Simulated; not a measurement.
# SiC (P6_3mc): V_C (site 1), q = −1, part 2 of 2

Wanted: the geometry of V_C (site 1) at charge −1 in SiC (P6_3mc), and the states that it brings. We take a cell of 108 host atoms with 1 C taken out.

Plane-wave PAW DFT, r2SCAN; relaxation and single points of a defect supercell at fixed charge in a uniform background.

So far: The starting structure; Geometry, r2SCAN.

## (2) Geometry, r2SCAN (continued)

Level of this step: plane-wave PAW DFT, r2SCAN; relaxation of all atoms of a defect supercell at fixed charge in a uniform background; PAW set soft_1.

Step by step:

```csv
step,energy less that of the first step (eV),largest force component (eV/Å)
1,0.0000,1.6243
2,-1.9402,1.1266
3,-2.6968,0.6893
4,-2.5929,0.8316
5,-2.7700,0.5497
6,-2.8105,0.2809
7,-2.8221,0.1527
8,-2.6984,0.9095
9,-2.8549,0.1911
10,-2.8721,0.2973
11,-2.8870,0.1872
12,-2.6434,1.1835
13,-2.9025,0.0687
14,-2.9055,0.0705
15,-2.9065,0.0297
16,-2.9067,0.0088
```

Relaxation steps 4, 8, 12 were tried and not accepted.

The atoms that moved most (Å, from the sites as typed, ahead of the random displacement, the mean shift of all atoms taken out):

```csv
atom,dx,dy,dz,length
Si100,0.056,-0.071,0.245,0.261
Si51,-0.052,0.216,-0.120,0.252
Si88,-0.074,-0.021,-0.083,0.114
Si53,0.077,-0.082,0.013,0.113
C45,-0.005,0.079,-0.072,0.107
C103,-0.001,-0.062,0.077,0.099
C57,-0.048,0.058,0.036,0.083
C91,0.018,-0.041,-0.063,0.077
```

The largest force component ends at 0.0088 eV/Å, within the tolerance of 0.02 eV/Å. The energy fell by 2.91 eV, counted from the randomly displaced start.

The atoms nearest to the centre after the run:

```csv
atom,distance (Å)
Si100,1.806
Si51,1.838
Si53,1.916
Si88,1.926
C45,3.068
C103,3.081
C94,3.150
C23,3.156
C70,3.176
C47,3.187
C92,3.203
C56,3.211
```

## (3) Levels and charges at this geometry

Defect states can disperse in a cell of this size, so the energy is taken again at a 2×2×2 shifted mesh, on the relaxed structure. This run also reports how far each state near the gap is spread, and the spin density at the nuclei.

The sampling is now a 2×2×2 shifted mesh.

qm1_M1.point/input.yaml reads:

```yaml
crystal:
  checkpoint: "../qm1_M1.relax.run"
  host: checkpoint
total_charge: -1
basis:
  ecutwfc: 500
  xc_grid: 2
hamiltonian:
  xc: r2scan
  pseudopotentials: { kind: paw, paw: { folder: soft_1 } }
kpoints:
  mp_grid: { grid: [2, 2, 2], shift: [0.5, 0.5, 0.5] }
magnetization:
  spin_polarized: true
  initial_magnetization: 1
  spin_locking: { lock_magnetization: hard }
scf:
  occupations: { method: fermi_dirac, width: 0.01 }
  max_iter: 80
output:
  forces: true
  eigenvalues: true
  charged_corrections:
    epsilon: [7.09, 7.09, 7.35]
    static_epsilon: [10.43, 10.43, 10.95]
    defect_position: [0.555556, 0.444444, 0.541528]
  eigenstates: { localisation: true }
  populations: true
  efg: {}
checkpoint:
  read: "../qm1_M1.relax.run"
  write: "../qm1_M1.point.run"
  compress: false
  write_wavefunctions: false
  write_every: 100000
```

The run is started by

```
> dft run input.yaml --threads 4 --pin off --max-ram 15073MiB --backend cpu --events-out ev --progress --plain --runs-dir out
```

Numbers of over 12 decimals in the logs are rounded to 6 here.

Log:

```text
[...]
crystal.checkpoint: the structure is that of <dir>, a `relax` run, at its step 16: its result, under r2scan at a charge of -1 e; 107 atoms read, 0 with a starting moment; crystal.structure_sha256 for this input is
[...]
Crystal: 107 atoms, lattice volume = 1219.587 Å³
Basis set: ecut = 500 eV, 30975 PW (Γ), exchange–correlation on 144×144×240 points (8 copies of the dense FFT grid, shifted against one another)
Bands: 322, of which v1, the nominal top of the filled ones, is band 215 counted from 1 (214 counted from 0)
Symmetry: 1 space group operations
[...]
k-points: 4 of 8 (time reversal used)
[...]
Stability of the state it starts from, as read at its close in the collinear treatment: not read, because the mixer in use, unlike msr1, does not test its closes by its own steps (another_mixer); its run was given moments
Starting moments: Σ|m| = 1 μB on 107 of 107 sites; this step starts from the density that it was given
[...]
SCF iter  13: F=-47859.055049 eV  HF=-47859.055049 eV  |F-HF|=3.27e-10  |Δ(HF+E_count)|=  6.69e-10  Δρ=2.05e-7 (↑2.01e-7 ↓2.05e-7)  dr2=1.60e-9  dr2_τ=5.88e-12  dr2_m=5.49e-11  M=1.000 μB ∫|m|=1.180 μB  ethr=2.10e-12  ⟨swp⟩=3.1  Hψ=5613  notcnv=0
SCF 1 converged in 13 iterations: F = -47859.055049 eV  dr2 = 1.60e-9
[...]
this state was not tested for a lower state beside it, because the mixer in use, unlike msr1, does not test its closes by its own steps (another_mixer; see scf.mixing.algorithm and scf.lower_state_search)
SCF converged after 13 iterations
Magnetization: 1.0000 μB (215.0000 up, 214.0000 down)
Absolute magnetization: 1.1845 μB (∫|ρ↑−ρ↓|, with the PAW one-centre terms)
[...]
Per-site moments (μB) at R_I (Å): [(4.913581367028249e-6, 0.799065), (0.000442974, 0.792981), (0.000833151, 0.796151), [... 104 left out ...]
Free energy (F): -47859.055049 eV
[...]
Internal energy: -47859.055049 eV  (E = F + TS)
E sigma→0 (E₀):  -47859.055049 eV
Fermi energy:    10.461058 (↑ 10.461173, ↓ 10.304793) eV
[...]
--- Forces (eV/Å), atoms counted from 1 ---
  atom   1  Si     0.03229241    -0.01408490     0.03820349
  atom   2  Si    -0.01164589     0.04106454    -0.00498316
  [... 20 atoms left out ...]
  atom  23  C     -0.04793584     0.00731784    -0.02510058
  [... 21 atoms left out ...]
  atom  45  C     -0.01123145     0.02078531    -0.09446518
  [... 1 atom left out ...]
  atom  47  C      0.00326883    -0.04718386     0.01603655
  [... 3 atoms left out ...]
  atom  51  Si    -0.01283355     0.10296102     0.17760830
  [... 1 atom left out ...]
  atom  53  Si    -0.15130562     0.16947268    -0.18279703
  [... 16 atoms left out ...]
  atom  70  C     -0.02491195    -0.01877392    -0.01660562
  [... 17 atoms left out ...]
  atom  88  Si     0.06729134     0.04832724    -0.06173113
  [... 5 atoms left out ...]
  atom  94  C      0.08034453    -0.01308194    -0.01501643
  [... 5 atoms left out ...]
  atom 100  Si    -0.15469268    -0.06084901    -0.02376102
  [... 2 atoms left out ...]
  atom 103  C      0.07393137    -0.01295544    -0.01629025
  [... 4 atoms left out ...]
  max |Σ_I F_I| component: 9.19e-2 eV/Å
--- PAW observables at the nuclei: V_zz in 10²¹ V/m², potentials from the cell's mean, atoms counted from 1 ---
  [... 44 lines on atoms farther from the defect left out ...]
  atom  23  C  V_zz =    +0.483327   η = 0.3418   by run symmetry: allowed
            electrostatic potential = -416.768607 V   contact ρ = 865.956535 e/Å³   contact ρ_s (e/Å³): all electrons +0.387987, valence +0.411187
  [... 42 lines on atoms farther from the defect left out ...]
  atom  45  C  V_zz =    +1.063902   η = 0.1432   by run symmetry: allowed
[...]
atom  47  C  V_zz =    +0.223900   η = 0.3607   by run symmetry: allowed
[...]
atom  51  Si V_zz =    +2.263307   η = 0.2894   by run symmetry: allowed
[...]
atom  53  Si V_zz =    +1.651218   η = 0.8066   by run symmetry: allowed
[...]
atom  70  C  V_zz =    -0.262562   η = 0.6280   by run symmetry: allowed
[...]
atom  88  Si V_zz =    +1.406134   η = 0.5158   by run symmetry: allowed
[...]
atom  94  C  V_zz =    +0.475038   η = 0.4297   by run symmetry: allowed
[...]
atom 100  Si V_zz =    +2.099434   η = 0.9156   by run symmetry: allowed
[...]
atom 103  C  V_zz =    +1.103839   η = 0.1984   by run symmetry: allowed
[...]
F Makov-Payne    = n/a  (the rows are of the electrons' constant alone; dft place-levels tells what screens the charge)
[...]
--- Band table (eV; the first three rows and the last of 8) ---
[...]
[... further k-points left out ...]
--- Löwdin populations: 107 sites ---
  site symbol       q [e]    m [muB]
     0     Si      2.9980     0.0001
     1     Si      2.9970     0.0022
  [... 20 atoms left out ...]
    22      C      4.8999     0.0539
  [... 21 atoms left out ...]
    44      C      4.8800     0.0102
  [... 1 atom left out ...]
    46      C      4.9040    -0.0054
  [... 3 atoms left out ...]
    50     Si      3.3540     0.0841
  [... 1 atom left out ...]
    52     Si      3.4313     0.2862
  [... 16 atoms left out ...]
    69      C      4.9173     0.0054
  [... 17 atoms left out ...]
    87     Si      3.4177     0.2175
  [... 5 atoms left out ...]
    93      C      4.8990     0.0532
  [... 5 atoms left out ...]
    99     Si      3.3309     0.0739
  [... 2 atoms left out ...]
   102      C      4.8924     0.0115
  [... 4 atoms left out ...]
  spilling = 0.009941 (of n_electrons = 429.000000)
```

Wall time 7.9 min (4 threads of Arm Neoverse V2, shared host); peak memory 9.8 GiB.

Under r2SCAN at a 2×2×2 shifted mesh the largest force component on this structure is 0.18 eV/Å, so it isn't at rest in these settings.

States next to the filling edge at the first k-point, on the run's own zero (eigenstates.tsv). The participation number counts the atoms that a state is spread over, of 107; bands count from 0.

```csv
spin,band,energy (eV),occupation,participation,largest share on,share
down,208,7.582,1.00,69.8,C103,0.03
down,209,7.710,1.00,73.5,C55,0.03
down,210,7.739,1.00,78.0,C24,0.02
down,211,7.809,1.00,72.0,C104,0.03
down,212,7.914,1.00,79.1,C32,0.02
down,213,9.569,1.00,12.7,Si53,0.16
down,214,10.781,0.00,18.3,Si53,0.13
down,215,10.913,0.00,31.2,Si100,0.11
down,216,11.069,0.00,79.2,Si40,0.02
down,217,11.167,0.00,76.4,Si100,0.04
down,218,11.360,0.00,64.1,Si88,0.05
up,209,7.698,1.00,74.4,C55,0.03
up,210,7.727,1.00,77.3,C24,0.02
up,211,7.794,1.00,72.3,C80,0.03
up,212,7.902,1.00,78.7,C32,0.02
up,213,9.357,1.00,11.7,Si53,0.20
up,214,9.965,1.00,11.5,Si88,0.21
up,215,10.780,0.00,23.7,Si100,0.11
up,216,11.041,0.00,82.2,Si40,0.02
up,217,11.134,0.00,80.1,Si99,0.02
up,218,11.287,0.00,74.0,Si51,0.04
up,219,11.437,0.00,73.8,Si100,0.03
```

Under r2SCAN at the first k-point of a 2×2×2 shifted mesh, the highest filled state is spin up, spread over 12 of 107 atoms, and the lowest empty one, 0.82 eV above it, is spin up, spread over 24 of 107 atoms.

Löwdin populations of the atoms near the centre, and their excess over far atoms of the same element, which can also hold differences between inequivalent host sites (the log counts sites from 0):

```csv
atom,distance from the centre (Å),electrons,excess
Si100,1.81,3.331,0.323
Si51,1.84,3.354,0.346
Si53,1.92,3.431,0.423
Si88,1.93,3.418,0.410
C45,3.07,4.880,-0.046
C103,3.08,4.892,-0.034
C94,3.15,4.899,-0.027
C23,3.16,4.900,-0.026
```

The largest moments in the atoms' spheres: Si53 0.07, Si88 0.05, C23 0.04, C94 0.04, C106 0.02, C11 0.02 μB.

Isotropic hyperfine couplings from the contact spin densities (Fermi contact term with core polarisation, no dipolar part), the largest:

```csv
atom,isotope,distance from the centre (Å),contact spin density (e/Å³),A (MHz)
Si53,29Si,1.92,2.70,-355.6
Si88,29Si,1.93,2.10,-276.3
Si51,29Si,1.84,0.650,-85.6
Si100,29Si,1.81,0.590,-77.7
C23,13C,3.16,0.388,64.6
C94,13C,3.15,0.361,60.1
Si17,29Si,4.89,0.382,-50.2
C11,13C,3.23,0.117,19.5
C106,13C,3.22,0.113,18.8
C103,13C,3.08,0.103,17.2
```

From the caveats of place-levels on the r2SCAN run of this state at a 2×2×2 shifted mesh, each cut to its opening words:

- charge −1 (1 μB): it parts from the run at its places by a charge that spreads by about 1.8 Å along one vector (1.4 Å or more is wide), by its potential at epsilon [7.09, 7.09, [...]
- charge −1 (1 μB): its sublattices stand up to 0.0363 Å off the host's, which by the two runs' forces adds about -0.01 eV to its energy against the host's, and moves the band [...]
- charge −1 (1 μB): flagged: stability check not made

## (4) Outcome

- charge: −1
- total moment: 1.00 μB, locked in the input
- energy gained in the first finished relaxation of this state as set up: 2.91 eV, from the randomly displaced start
- largest displacement from the ideal sites: 0.26 Å
- atoms nearest to the centre: Si 1.81, Si 1.84, Si 1.92, Si 1.93, C 3.07, C 3.08 Å
- correction by place-levels, image charge and alignment (r2SCAN): 0.22 eV
- highest filled state at the first k-point: spin up, spread over 12 of 107 atoms
- lowest empty state at the first k-point: 0.82 eV above it, spin up, spread over 24 of 107 atoms

**Reading.** At charge −1 the cell relaxes by 2.91 eV from its start (a figure that depends in part on that start) in its first finished relaxation; after the last one (r2SCAN) atoms stand up to 0.26 Å from the ideal sites; at the first k-point the highest filled state is spread over 12 of 107 atoms and the lowest empty one lies 0.82 eV above it. place-levels (r2SCAN) holds charge −1 at 1 μB, and puts (0/−1) at 2.23 eV and (−1/−2) at 2.32 eV above the valence top, with a gap of 2.36 eV. The energy fell by 2.907 eV from the randomly displaced start; against the sites as typed, Si100 ends farthest off, by 0.26 Å, once the mean shift is taken out. Against a neutral run at the same places, place-levels reads the difference in charge as wide (1.79 Å where it is widest against the cell, wide from 1.43 Å); the carrier so read can be that of either run. Limits: r2SCAN makes the gap too small and tends to spread out bound carriers; force components of up to 0.18 eV/Å remain in a run at the final settings.

[Logs are printed without paths, hosts, clocks, repeated set-up lines and the standing remarks that a program may print on its own settings, such as how far it seeks lower states.]

[Hosts, paths, dates, database ids (printed as entryN), source tags and the programs' standing remarks are cut or masked in the printed files.]

[A defect's name tells the site on which it was built; relaxed atoms can leave that site.]

[For some hosts the program warned that the k-mesh of the response run may be too coarse for force constants and the static dielectric constant; such warnings are not shown here.]
